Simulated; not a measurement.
# V_S in Li2S (Fm-3m): do finer grids matter?, part 2 of 2

Aim: the (+2/+1) level of V_S in Li2S (Fm-3m) as a function of the real-space grids and precision, with the cost of each choice. The model is a cell of 48 host atoms with 1 S taken out; the atoms are relaxed once and then held.

Plane-wave PAW DFT; relaxations with PBE, then single points with PBE, on supercells at fixed charge in a uniform background.

So far: Starting point; Relaxing both charge states, PBE.

**3. First setting: xc grid 1, density cutoff 4×**

Exchange and correlation are summed on a grid, and the density has a cutoff of its own. Both cost time, so it pays to know whether the level notices them.

qp2.x1r4auto/input.yaml reads:

```yaml
crystal:
  checkpoint: "../qp2.relax.run"
  host: checkpoint
total_charge: 2
basis:
  ecutwfc: 420
  xc_grid: 1
  ecutrho_ratio: 4
  precision: auto
hamiltonian:
  xc: pbe
  pseudopotentials: { kind: paw, paw: { folder: soft_1 } }
kpoints:
  mp_grid: { grid: [1, 1, 1] }
scf:
  occupations: { method: fixed }
  max_iter: 60
output:
  forces: true
  charged_corrections:
    epsilon: 3.96
    static_epsilon: 7.46
    defect_position: [0.5, 0.25, 0.25]
  eigenvalues: true
checkpoint:
  write: "../qp2.x1r4auto.run"
  compress: false
  write_wavefunctions: false
  write_every: 100000
```

Run with:

```sh
$ dft run input.yaml --threads 4 --pin off --max-ram 17899MiB --backend cpu --events-out ev --progress --plain --runs-dir out
```

Numbers of over 12 decimals in the logs are rounded to 6 here.

Log:

```text
[...]
crystal.checkpoint: the structure is that of <dir>, a `relax` run, at its step 5: its result, under pbe at a charge of 2 e; 47 atoms read, 0 with a starting moment; no density is read with it (checkpoint.read); crystal.structure_sha256 for this input is
[...]
Crystal: 47 atoms, lattice volume = 743.006 Å³
Basis set: ecut = 420 eV, 14579 PW (Γ)
Bands: 139, of which v1, the nominal top of the filled ones, is band 92 counted from 1 (91 counted from 0)
Symmetry: 1 space group operations
[...]
k-points: 1
[...]
SCF iter   1: F=—  HF=-20151.510543 eV  |F-HF|=—  |Δ(HF+E_count)|=         —  Δρ=3.16e-2  dr2=1.04e1  ethr=3.10e-3  ⟨swp⟩=5.0  Hψ=478  notcnv=0  defer=43
[...]
SCF iter   3: F=—  HF=-20149.089909 eV  |F-HF|=—  |Δ(HF+E_count)|=   5.53e-1  Δρ=2.49e-3  dr2=1.07e-1  ethr=2.12e-3  ⟨swp⟩=3.0  Hψ=144  notcnv=0  defer=10
automatic band count: iteration 3 solves 106 bands in place of 139: the levels show a gap, and the empty bands left out lie too high to hold charge; the band table lists the bands solved (type scf.n_extra_bands for more)
SCF iter   4: F=—  HF=-20149.152830 eV  |F-HF|=—  |Δ(HF+E_count)|=   6.29e-2  Δρ=9.04e-4  dr2=9.91e-3  ethr=5.82e-5  ⟨swp⟩=3.0  Hψ=144  notcnv=0  defer=12
[...]
SCF iter   9: F=-20149.171985 eV  HF=-20149.171985 eV  |F-HF|=6.02e-9  |Δ(HF+E_count)|=   1.14e-6  Δρ=2.04e-6  dr2=6.73e-8  ethr=5.43e-11  ⟨swp⟩=19.0  Hψ=627  notcnv=0
SCF 1 converged in 9 iterations: F = -20149.171985 eV  dr2 = 6.73e-8
[...]
SCF converged after 9 iterations
Free energy (F): -20149.171985 eV
[...]
Internal energy: -20149.171985 eV  (E = F + TS)
E sigma→0 (E₀):  -20149.171985 eV
Fermi energy:    2.034684 eV
[...]
--- Forces (eV/Å), atoms counted from 1 ---
  atom   1  Li     0.00024724    -0.00074793     0.00047893
  atom   2  Li     0.00096947    -0.00066981    -0.00137709
  [... 2 atoms left out ...]
  atom   5  Li    -0.00400254    -0.00503021    -0.00472507
  [... 4 atoms left out ...]
  atom  10  Li     0.00428771     0.00454763    -0.00352518
  atom  11  Li     0.00258612    -0.00262344     0.00393739
  [... 2 atoms left out ...]
  atom  14  Li    -0.00491942     0.00387778     0.00420917
  [... 7 atoms left out ...]
  atom  22  Li     0.00274896    -0.00231637    -0.00274822
  [... 2 atoms left out ...]
  atom  25  Li    -0.00283700     0.00333719    -0.00305799
  atom  26  Li    -0.00148855    -0.00052887     0.00109839
  [... 4 atoms left out ...]
  atom  31  Li     0.00098168     0.00008204     0.00062002
  [... 10 atoms left out ...]
  atom  42  S     -0.00107540     0.00014424     0.00006090
  [... 2 atoms left out ...]
  atom  45  S      0.00143489    -0.00047711     0.00037428
  [... 2 atoms left out ...]
  max |Σ_I F_I| component: 8.80e-4 eV/Å
--- Charged-cell corrections in eV (Makov–Payne, q = +2.000 e, ε = 3.960 of the electrons, 7.460 with the ions) ---
[...]
E_corr1          = +2.319293  (monopole, q²α_M/2εL)
  F Makov-Payne    = n/a  (the rows are of the electrons' constant alone; dft place-levels tells what screens the charge)
[...]
--- Band table (eV) ---
[...]
```

The job ended after 2.1 s (4 threads of Intel Xeon Platinum 8488C (Sapphire Rapids), shared host; peak memory 0.73 GiB).

Both charges and the host at this setting go to place-levels, which corrects for the image charge and aligns the potentials.

levels.x1r4auto.yaml reads:

```yaml
host:
  run: host.x1r4auto.run
  levels_from: { run: edges.x1r4auto.run }
states: [qp1_M1.x1r4auto.run, qp2.x1r4auto.run]
geometry_from:
  qp1_M1.x1r4auto.run: qp1_M1.relax.run
  qp2.x1r4auto.run: qp2.relax.run
```

Run with:

```sh
$ dft place-levels levels.x1r4auto.yaml -- --threads 4 --pin off --max-ram 17899MiB
```

Log:

```text
(+2/+1) 1.046 eV above the valence edge, 2.348 eV under the conduction edge
  edges by pbe of host.levels_from (edges.x1r4auto.run), its mesh sampled to repeats of 32.28 Å (the valence edge -0.030 eV and the conduction edge -0.018 eV from those of the host's own run), gap 3.394 eV; the host is sampled to repeats of 9.88 Å
  the defect's cells are sampled to repeats of 9.88 Å, like sampling
  charge +2: -20148.5651 eV with its correction of +0.607 eV, at epsilon 7.46, aligned at sites: -0.3121 eV, mean over 3 atomic sites at or beyond 4.94 Å from the defect at [0.5000, 0.2500, 0.2500], with +0.000000 for the charge's moments and without [...]
[...]
of states[1] (qp2.x1r4auto.run): how wide its charge is, is not read beside other atoms or cores, and a band state would take no correction. [...]
  of states[0] (qp1_M1.x1r4auto.run): how wide its charge is, is not read beside other atoms or cores, and a band state would take no correction. [...]
```

It took 0.12 s on 4 threads.

At this setting the gap is 3.394 eV and (+2/+1) lies 1.046 eV above the valence top.

**4. The other settings**

In the defect's inputs only the studied keys change. One input of each further setting:

qp2.x2r4auto/input.yaml, as its differences from qp2.x1r4auto/input.yaml of step 3:

```diff
@@ -6,3 +6,3 @@
   ecutwfc: 420
-  xc_grid: 1
+  xc_grid: 2
   ecutrho_ratio: 4
@@ -25,3 +25,3 @@
 checkpoint:
-  write: "../qp2.x1r4auto.run"
+  write: "../qp2.x2r4auto.run"
   compress: false
```

qp2.x3r4auto/input.yaml, as its differences from qp2.x2r4auto/input.yaml of step 4:

```diff
@@ -6,3 +6,3 @@
   ecutwfc: 420
-  xc_grid: 2
+  xc_grid: 3
   ecutrho_ratio: 4
@@ -25,3 +25,3 @@
 checkpoint:
-  write: "../qp2.x2r4auto.run"
+  write: "../qp2.x3r4auto.run"
   compress: false
```

qp2.x2r6auto/input.yaml, as its differences from qp2.x3r4auto/input.yaml of step 4:

```diff
@@ -6,4 +6,4 @@
   ecutwfc: 420
-  xc_grid: 3
-  ecutrho_ratio: 4
+  xc_grid: 2
+  ecutrho_ratio: 6
   precision: auto
@@ -25,3 +25,3 @@
 checkpoint:
-  write: "../qp2.x3r4auto.run"
+  write: "../qp2.x2r6auto.run"
   compress: false
```

qp2.x2r9auto/input.yaml, as its differences from qp2.x2r6auto/input.yaml of step 4:

```diff
@@ -7,3 +7,3 @@
   xc_grid: 2
-  ecutrho_ratio: 6
+  ecutrho_ratio: 9
   precision: auto
@@ -25,3 +25,3 @@
 checkpoint:
-  write: "../qp2.x2r6auto.run"
+  write: "../qp2.x2r9auto.run"
   compress: false
```

qp2.x2r4f64/input.yaml, as its differences from qp2.x2r9auto/input.yaml of step 4:

```diff
@@ -7,4 +7,4 @@
   xc_grid: 2
-  ecutrho_ratio: 9
-  precision: auto
+  ecutrho_ratio: 4
+  precision: f64
 hamiltonian:
@@ -25,3 +25,3 @@
 checkpoint:
-  write: "../qp2.x2r9auto.run"
+  write: "../qp2.x2r4f64.run"
   compress: false
```

qp2.x1r3auto/input.yaml, as its differences from qp2.x2r4f64/input.yaml of step 4:

```diff
@@ -6,5 +6,5 @@
   ecutwfc: 420
-  xc_grid: 2
-  ecutrho_ratio: 4
-  precision: f64
+  xc_grid: 1
+  ecutrho_ratio: 3
+  precision: auto
 hamiltonian:
@@ -25,3 +25,3 @@
 checkpoint:
-  write: "../qp2.x2r4f64.run"
+  write: "../qp2.x1r3auto.run"
   compress: false
```

**5. Result against cost**

Times of the states on 4 threads of Intel Xeon Platinum 8488C (Sapphire Rapids), shared host; the host is run again at each setting:

```csv
real-space grids and precision,gap (eV),(+2/+1) above the valence top (eV),under the conduction bottom (eV),"level less that at xc grid 2, density cutoff 9× (meV)","time, both charge states","time, host and placing",peak memory of a state (GiB)
"xc grid 1, density cutoff 4×",3.394,1.046,2.348,-1,6.7 s,3.6 s,1.0
"xc grid 2, density cutoff 4×",3.394,1.046,2.348,-1,7.4 s,3.6 s,1.1
"xc grid 3, density cutoff 4×",3.394,1.046,2.348,-1,9.9 s,4 s,1.3
"xc grid 2, density cutoff 6×",3.394,1.047,2.347,0,8.6 s,3.9 s,1.3
"xc grid 2, density cutoff 9×",3.394,1.047,2.347,0,11 s,4.4 s,1.7
"xc grid 2, density cutoff 4×, double precision",3.394,1.046,2.348,-1,9 s,3.6 s,1.0
"xc grid 1, density cutoff 3×",3.394,1.051,2.343,4,6.1 s,3.5 s,0.9
```

**6. What came out**

* (plus 2/plus 1) level, xc grid 1, density cutoff 4×: 1.05 eV
* (plus 2/plus 1) level, xc grid 2, density cutoff 4×: 1.05 eV
* (plus 2/plus 1) level, xc grid 3, density cutoff 4×: 1.05 eV
* (plus 2/plus 1) level, xc grid 2, density cutoff 6×: 1.05 eV
* (plus 2/plus 1) level, xc grid 2, density cutoff 9×: 1.05 eV
* (plus 2/plus 1) level, xc grid 2, density cutoff 4×, double precision: 1.05 eV
* (plus 2/plus 1) level, xc grid 1, density cutoff 3×: 1.05 eV

**Reading.** Over the settings in the table the level spans 0.004 eV; 6 of the 6 other distinct settings kept lie within 0.02 eV of the reference (xc grid 2, density cutoff 9×, 1.05 eV); times on a shared host scatter too much to rank them. Only the charges +1 and +2 were run, each from one start, so (+2/+1) need not be a change between stable states. The program calls the alignment of potentials doubtful in this cell, and the corrections (0.60 and 0.03 eV for the two states) enter the level by their difference, 0.57 eV: its value is uncertain, though the differences between settings are less so. Keep in mind: sampling at the zone centre alone can move energies of charged and open-shell states by tenths of an eV or more in cells of this size; PBE makes the gap too small and tends to spread out bound carriers.

[Logs are printed without paths, hosts, clocks, repeated set-up lines and the standing remarks that a program may print on its own settings, such as how far it seeks lower states.]

[Hosts, paths, dates, database ids (printed as entryN), source tags and the programs' standing remarks are cut or masked in the printed files.]

[Where a table of states has a column of steps, it counts the stored structures, which are thinned; the runs took as many ionic steps or more.]

[For some hosts the program warned that the k-mesh of the response run may be too coarse for force constants and the static dielectric constant; such warnings are not shown here.]
